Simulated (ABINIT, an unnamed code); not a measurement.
# BP (F-43m): elastic constants by linear response

How stiff is BP (F-43m), and how do its ions respond?

Program: ABINIT 10.8.3. Level of theory: DFT LDA, scalar-relativistic, plane waves, PseudoDojo norm-conserving pseudopotentials. Results are calculated unless marked as measured.

**What experiment says.**

For BP, zinc blende (metal-flux-grown single crystal, 100 K), “Thermal expansion coefficients of high thermal conducting BAs and BP materials” (2019, arxiv:1906.04101) gives, by single-crystal XRD (Mo K-alpha): lattice constant a (cubic a at 100 K) 4.5383 ± 0.0008 Å.

For BP, zinc blende (synthetic BP; powder or crystal not specified, 300 K), “Boron phosphide under pressure: in situ study by Raman scattering and X-ray diffraction” (2015, arxiv:1505.05714) gives, by Raman scattering, 514.5 nm, backscattering: Raman mode (TO at Gamma (T2), ambient spectrum) 794 cm⁻¹ [very weak band; the pressure fit in the same paper quotes about 797 cm-1].

This is a report of a sequence of runs, with most program output left out.

**1. Starting point**

It takes space group F-43m (No. 216, cubic). Conventional cell: a = 4.538 Å, b = 4.538 Å, c = 4.538 Å, α = 90.00°, β = 90.00°, γ = 90.00°. B has 4 P at 1.97 Å nearest. Nearest to P lie 4 B at 1.97 Å. Farther neighbours are not listed.

**2. A first look**

A first run with smearing and empty bands tells whether the crystal has a gap, which decides between fixed occupations and smearing later on.

probe.abi reads:

```
# ground state
tolvrs 1.0d-08
prtden 1
prtwf 1

# basis, mesh and filling
ecut 47.0
ecutsm 3.0
ngkpt 6 6 6
nshiftk 1
shiftk 0.0 0.0 0.0
istwfk *1
occopt 7
tsmear 0.005
nband 9
nstep 100
diemac 9.0
prtebands 0
prtgsr 0
useylm 1

# cell and atoms
acell 6.063848758 6.063848758 6.063848758
rprim 
    -0.7071067812 0.0 0.7071067812
    0.0 0.7071067812 0.7071067812
    -0.7071067812 0.7071067812 0.0
ntypat 2
znucl 5 15
natom 2
typat 1 2
xred 
    0.0 0.0 0.0
    0.25 0.25 0.25
pp_dirpath "./pseudo"
pseudos "B.upf, P.upf"
```

Started as:

```sh
$ OMP_NUM_THREADS=1 mpirun -n 4 abinit probe.abi > probe.log
```

Read from the output:

```
volume per atom   : 11.68 Å³
pressure          : -5.421 GPa
gap on the k-mesh : 1.315 eV
```

A gap of 1.3 eV opens on this mesh, so the crystal is taken as an insulator.

**3. Relaxation**

The harmonic expansion needs vanishing forces, and a free crystal bears no stress, so cell and atoms are brought to rest. Stress is more sensitive to the basis than forces are: the last 3 Ha under the cutoff are smoothed with ecutsm.

relax.abi reads:

```
# relaxation
ionmov 2
optcell 2
dilatmx 1.08
ntime 40
tolmxf 1.0d-05
tolvrs 1.0d-14
prtwf 0
prtden 0
chksymtnons 0

# basis, mesh and filling
ecut 47.0
ecutsm 3.0
ngkpt 10 10 10
nshiftk 1
shiftk 0.0 0.0 0.0
istwfk *1
occopt 1
nband 4
nstep 100
diemac 9.0
prtebands 0
prtgsr 0
useylm 1

# cell and atoms
acell 6.063848758 6.063848758 6.063848758
rprim 
    -0.7071067812 0.0 0.7071067812
    0.0 0.7071067812 0.7071067812
    -0.7071067812 0.7071067812 0.0
ntypat 2
znucl 5 15
natom 2
typat 1 2
xred 
    0.0 0.0 0.0
    0.25 0.25 0.25
pp_dirpath "./pseudo"
pseudos "B.upf, P.upf"
```

Started as:

```sh
$ OMP_NUM_THREADS=1 mpirun -n 4 abinit relax.abi > relax.log
```

Step by step:

```csv
step,energy less that of the first step (eV),largest force (eV/Å),volume (Å³)
1,0.0000,0.0000,23.36
2,-0.0103,0.0000,22.97
3,-0.0138,0.0000,22.57
4,-0.0138,0.0000,22.59
```

```csv
"conventional cell, symmetrised",before,after,change
a (Å),4.538,4.487,-1.1 %
b (Å),4.538,4.487,-1.1 %
c (Å),4.538,4.487,-1.1 %
volume (Å³/atom),11.68,11.29,-3.3 %
```

The relaxed structure:

```xyz
2
Lattice="-2.2436 0.0000 2.2436 0.0000 2.2436 2.2436 -2.2436 2.2436 0.0000" Properties=species:S:1:pos:R:3 pbc="T T T"
B     0.0000    0.0000    0.0000
P    -1.1218    1.1218    1.1218
```

This step gave:

| Property | Result |
| --- | --- |
| volume per atom | 11.29 Å³ |
| pressure | -0.001875 GPa |

The volume changes by -3.3 % in this run and stands -3.3 % from the first cell.

**4. Self-consistent run for the response**

First-order wavefunctions inherit every error of the ground state, hence the very tight tolvrs. The mesh is shifted off Γ, since shifted meshes converge sums over the zone faster. ecutsm smooths the kinetic energy at the cutoff, which the strain response needs since the basis changes with the cell.

gs.abi reads:

```
# ground state
tolvrs 1.0d-16
prtden 1
prtwf 1

# basis, mesh and filling
ecut 47.0
ecutsm 3.0
ngkpt 8 8 8
nshiftk 4
shiftk 
    0.5 0.5 0.5
    0.5 0.0 0.0
    0.0 0.5 0.0
    0.0 0.0 0.5
istwfk *1
occopt 1
nband 4
nstep 100
diemac 9.0
prtebands 0
prtgsr 0
useylm 1

# cell and atoms
acell 5.995981631 5.995981631 5.995981631
rprim 
    -0.7071067812 0.0 0.7071067812
    0.0 0.7071067812 0.7071067812
    -0.7071067812 0.7071067812 0.0
ntypat 2
znucl 5 15
natom 2
typat 1 2
xred 
    0.0 0.0 0.0
    0.25 0.25 0.25
pp_dirpath "./pseudo"
pseudos "B.upf, P.upf"
```

Started as:

```sh
$ OMP_NUM_THREADS=1 mpirun -n 4 abinit gs.abi > gs.log
```

Read from the output:

| Quantity | Value |
| --- | --- |
| pressure | -0.005177 GPa |

The cell stands at -0.0052 GPa, close enough for phonons.

**5. The gap at rest**

Empty bands on the ground state's density check that the gap assumed so far is there in this cell.

gap.abi reads:

```
# empty bands on the ground state's density
iscf -2
getden_filepath "gso_DEN"
tolwfr 1.0d-12
nbdbuf 2
prtwf 0

# basis, mesh and filling
ecut 47.0
ecutsm 3.0
ngkpt 12 12 12
nshiftk 1
shiftk 0.0 0.0 0.0
istwfk *1
occopt 1
nband 8
nstep 100
diemac 9.0
prtebands 0
prtgsr 0
useylm 1

# cell and atoms
acell 5.995981631 5.995981631 5.995981631
rprim 
    -0.7071067812 0.0 0.7071067812
    0.0 0.7071067812 0.7071067812
    -0.7071067812 0.7071067812 0.0
ntypat 2
znucl 5 15
natom 2
typat 1 2
xred 
    0.0 0.0 0.0
    0.25 0.25 0.25
pp_dirpath "./pseudo"
pseudos "B.upf, P.upf"
```

Started as:

```sh
$ OMP_NUM_THREADS=1 mpirun -n 4 abinit gap.abi > gap.log
```

Numbers from this step:

```
gap on the k-mesh : 1.158 eV
```

In this cell the gap on the mesh is 1.2 eV, indirect (smallest direct 3.4 eV), so fixed occupations hold.

**6. Zone-centre response**

The derivative of the wavefunctions by k comes first, since the response to a field is built on it; then the field and the displacements that symmetry doesn't supply are solved at q = 0. Strain perturbations add the elastic and piezoelectric tensors.

It reads the wavefunctions written in step 4.

dfpt_gamma.abi reads:

```
ndtset 2

# common to the responses
getwfk_filepath "gso_WFK"
kptopt 2
nqpt 1
qpt 0.0 0.0 0.0
asr 0
chneut 0

# d/dk
rfelfd1 2
rfdir1 1 1 1
iscf1 -3
tolwfr1 1.0d-20

# displacements, field, strain
rfphon2 1
rfatpol2 1 2
rfdir2 1 1 1
rfelfd2 3
getddk2 1
rfstrs2 3
tolvrs2 1.0d-10
prtwf2 0

# basis, mesh and filling
ecut 47.0
ecutsm 3.0
ngkpt 8 8 8
nshiftk 4
shiftk 
    0.5 0.5 0.5
    0.5 0.0 0.0
    0.0 0.5 0.0
    0.0 0.0 0.5
istwfk *1
occopt 1
nband 4
nstep 100
diemac 9.0
prtebands 0
prtgsr 0
useylm 1

# cell and atoms
acell 5.995981631 5.995981631 5.995981631
rprim 
    -0.7071067812 0.0 0.7071067812
    0.0 0.7071067812 0.7071067812
    -0.7071067812 0.7071067812 0.0
ntypat 2
znucl 5 15
natom 2
typat 1 2
xred 
    0.0 0.0 0.0
    0.25 0.25 0.25
pp_dirpath "./pseudo"
pseudos "B.upf, P.upf"
```

Started as:

```sh
$ OMP_NUM_THREADS=1 mpirun -n 4 abinit dfpt_gamma.abi > dfpt_gamma.log
```

Numbers from this step:

```yaml
miss_of_the_charge_sum_rule: 1.31e-4 e
largest_acoustic_frequency_at_the_zone_centre_before_the_sum_rule: 0.21 cm⁻¹
highest_optical_zone_centre_mode_no_lo_to_term: 821.0 cm⁻¹
lowest_optical_zone_centre_mode: 821.0 cm⁻¹
mean_high_frequency_dielectric_constant: 9.135
largest_born_charge_in_size_third_of_the_trace: 0.6433 e
```

Born charge (rows field, columns displacement), before the sum rule (e), principal values of the symmetric part by kind of site:

```csv
atom,atoms with these values,low,middle,high,mean
B1,1,-0.6432,-0.6432,-0.6432,-0.6432
P2,1,0.6433,0.6433,0.6433,0.6433
```

In full for P2:

```
0.6433 0.0000 0.0000
0.0000 0.6433 0.0000
0.0000 0.0000 0.6433
```

High-frequency dielectric tensor:

```
9.14 0.00 0.00
0.00 9.14 0.00
0.00 0.00 9.14
```

The acoustic modes at Γ come out as far as 0.2 cm⁻¹ from zero, where they should vanish, a small numerical error; the Born charges miss their sum rule by 1.3e-4 e, which is good.

**7. Modes with the sum rule**

anaddb reads the merged derivatives, imposes the acoustic sum rule and charge neutrality, and adds the LO-TO term along chosen directions. Relaxed-ion constants follow from the clamped ones, the internal strain and the force constants.

anaddb.abi reads:

```
ddb_filepath "gamma_DDB"
output_file "anaddb.abo"
outdata_prefix "anaddb"
asr 1
chneut 1
enunit 2
eivec 1
nph1l 1
qph1l 0.0 0.0 0.0 1.0
dieflag 3
nph2l 3
qph2l 
    1.0 0.0 0.0 0.0
    0.0 0.0 1.0 0.0
    1.0 1.0 1.0 0.0
elaflag 3
instrflag 1
piezoflag 3
```

mrgddb.in reads:

```
gamma_DDB
merged
2
dfpt_gammao_DS2_DDB
gso_DDB
```

Started as:

```sh
$ mrgddb < mrgddb.in > mrgddb.log
$ OMP_NUM_THREADS=1 anaddb anaddb.abi > anaddb.log
```

Read from the output:

| Property | Result |
| --- | --- |
| mean static dielectric constant | 9.302 |
| highest mode moved by the LO-TO term | 828.5 cm⁻¹ |

No LO-TO term; unit eigenvectors of the mass-weighted matrix, from anaddb's displacements. Modes at Γ, with each element's share of the kinetic energy:

```csv
mode,frequency (cm⁻¹),symmetry,B %,P %
1,0.0,acoustic,26,74
2,0.0,acoustic,26,74
3,0.0,acoustic,26,74
4,821.0,T2,74,26
5,821.0,T2,74,26
6,821.0,T2,74,26
```

Displacements in mode 4 (821.0 cm⁻¹), the largest set to 1:
```
B1   0.00  0.00  1.00
P2   0.00  0.00 -0.35
```

Trace of the oscillator strength, degenerate modes summed. Lines of the infrared spectrum (strongest = 100):

```csv
position (cm⁻¹),lines merged,"IR intensity, relative"
821,3,100
```

Static dielectric tensor (ions relaxed, fixed cell):

```
9.30 0.00 0.00
0.00 9.30 0.00
0.00 0.00 9.30
```

C, clamped ions (GPa):

```
358.5  82.8  82.8   0.0   0.0   0.0
 82.8 358.5  82.8   0.0   0.0   0.0
 82.8  82.8 358.5   0.0   0.0   0.0
  0.0   0.0   0.0 219.2   0.0   0.0
  0.0   0.0   0.0   0.0 219.2   0.0
  0.0   0.0   0.0   0.0   0.0 219.2
```

C, relaxed ions (GPa):

```
358.5  82.8  82.8   0.0   0.0   0.0
 82.8 358.5  82.8   0.0   0.0   0.0
 82.8  82.8 358.5   0.0   0.0   0.0
  0.0   0.0   0.0 195.5   0.0   0.0
  0.0   0.0   0.0   0.0 195.5   0.0
  0.0   0.0   0.0   0.0   0.0 195.5
```

Piezoelectric e, clamped ions (C/m²). Tensor:

| field along | xx | yy | zz | yz | xz | xy |
| --- | --- | --- | --- | --- | --- | --- |
| x | 0 | 0 | 0 | -0.0764 | 0 | 0 |
| y | 0 | 0 | 0 | 0 | -0.0764 | 0 |
| z | 0 | 0 | 0 | 0 | 0 | -0.0764 |

Piezoelectric e, relaxed ions (C/m²). Tensor:

```csv
field along,xx,yy,zz,yz,xz,xy
x,0,0,0,0.1106,0,0
y,0,0,0,0,0.1106,0
z,0,0,0,0,0,0.1106
```

The rule moves no optical mode by more than 0.1 cm⁻¹.

**8. Sum rules set otherwise (asr 0)**

Without the rule the raw error of the acoustic modes shows.

anaddb.abi: that of step 7 with these lines changed.

```diff
@@ -3,4 +3,4 @@
 outdata_prefix "anaddb"
-asr 1
-chneut 1
+asr 0
+chneut 0
 enunit 2
```

mrgddb.in is that of step 7.

Zone-centre frequencies as printed; negative means imaginary. Modes:

| mode | frequency (cm⁻¹) |
| --- | --- |
| 1 | 0.21 |
| 2 | 0.21 |
| 3 | 0.21 |
| 4 | 821 |
| 5 | 821 |
| 6 | 821 |

**9. Finite strains in the unnamed code**

Finite strains of the cell give the same constants by another road.

This step: DFT LDA, scalar-relativistic, plane waves, PseudoDojo norm-conserving pseudopotentials (unnamed code).

input.yaml reads:

```yaml
crystal:
  lattice:
    - [-2.243605153, 0.0, 2.243605153]
    - [0.0, 2.243605153, 2.243605153]
    - [-2.243605153, 2.243605153, 0.0]
  atoms:
    - { symbol: B, position: [0.0, 0.0, 0.0] }
    - { symbol: P, position: [0.25, 0.25, 0.25] }
kpoints:
  mp_grid: { grid: [12, 12, 12] }
hamiltonian:
  xc: lda
  pseudopotentials: { kind: nc, accuracy: standard }
scf:
  occupations: { method: fixed }
output:
  forces: true
  stress: true
  eigenvalues: true
basis:
  ecutwfc: 1278.935
elastic:
  mode: relaxed_ion
```

Started as:

```sh
$ dft run input.yaml --threads 4 --pin off --max-ram 8192MiB --backend cpu --events-out ev --progress --plain --runs-dir out
```

Run time: 70 s. Hardware: 4 threads; peak memory 0.61 GiB; 4.4 min of CPU time.

Read from the output:

* pressure: -0.005138 GPa
* gap on the k-mesh: 1.157 eV

The Voigt bulk modulus by finite strains is 174.7 GPa.

**10. The two compared**

The two runs side by side. Further quantities:

| quantity | ABINIT | unnamed code |
| --- | --- | --- |
| C11 (GPa) | 358.5 | 358.5 |
| C12 (GPa) | 82.84 | 82.85 |
| C13 (GPa) | 82.84 | 82.85 |
| C22 (GPa) | 358.5 | 358.5 |
| C23 (GPa) | 82.84 | 82.85 |
| C33 (GPa) | 358.5 | 358.5 |
| C44 (GPa) | 195.5 | 195.5 |
| C55 (GPa) | 195.5 | 195.5 |
| C66 (GPa) | 195.5 | 195.5 |

**11. Summary of results**

| Property | Result |
| --- | --- |
| space group after relaxation | F-43m |
| volume per atom | 11.3 Å³ |
| highest optical zone-centre mode (no LO-TO term) | 821.0 cm⁻¹ |
| highest mode moved by the LO-TO term | 828.5 cm⁻¹ |
| mean high-frequency dielectric constant | 9.14 |
| largest Born charge in size (third of the trace) | 0.643 e |
| mean static dielectric constant | 9.30 |
| C11, C33, C44, C12 (relaxed ions) | 358.5, 358.5, 195.5, 82.84 GPa |
| imaginary optical modes at the zone centre (no q mesh in this session) | none |

**Reading.** BP (F-43m) has a bulk modulus of 174.7 GPa (Voigt mean, relaxed ions). Its largest piezoelectric constant is 0.11 C/m² in size. At the LDA level the optical modes of BP (F-43m) at the zone centre (no LO-TO term) lie at 821 cm⁻¹. Along the directions run, the highest mode that the macroscopic field moves lies at 829 cm⁻¹. Lattice motion raises the mean dielectric constant from 9.135 to 9.302. Letting the ions relax under strain lowers the stiffness by up to 24 GPa. Strain response and finite strains agree within 0.0 % of the largest constant. The Lyddane-Sachs-Teller relation holds: (ωLO/ωTO)² is 1.02 and ε₀/ε∞ is 1.02. These are harmonic frequencies at zero temperature: anharmonic shifts and linewidths and thermal expansion are left out.

Computed beside measured:

```
                                      quantity  measured  LDA PseudoDojo norm-conserving, ABINIT
                        lattice constant a (Å)    4.5383                          4.487 (-1.1 %)
Raman mode, TO at Gamma (T2), ambient … (cm⁻¹)       794                            821 (+3.4 %)
```

Measured values from arxiv:1906.04101 (2019) and arxiv:1505.05714 (2015).

**Verdict.** The lattice constant a is off by -1.1 %: fair agreement. The Raman mode is off by +3.4 %: fair agreement. The grades are ours: good and fair within 0.7 and 1.5 % for the lattice constant a and 3 and 7 % for the Raman mode. For lattice constants and Raman mode the calculation has a static lattice, without zero-point motion or thermal expansion (measured at up to 300 K).

[Host names and launcher messages were left out of these logs when they were recorded.]

[Logs are printed without paths, hosts, clocks, repeated set-up lines and the standing remarks that a program may print on its own settings, such as how far it seeks lower states.]

[Hosts, paths, dates, database ids (printed as entryN), source tags and the programs' standing remarks are cut or masked in the printed files.]
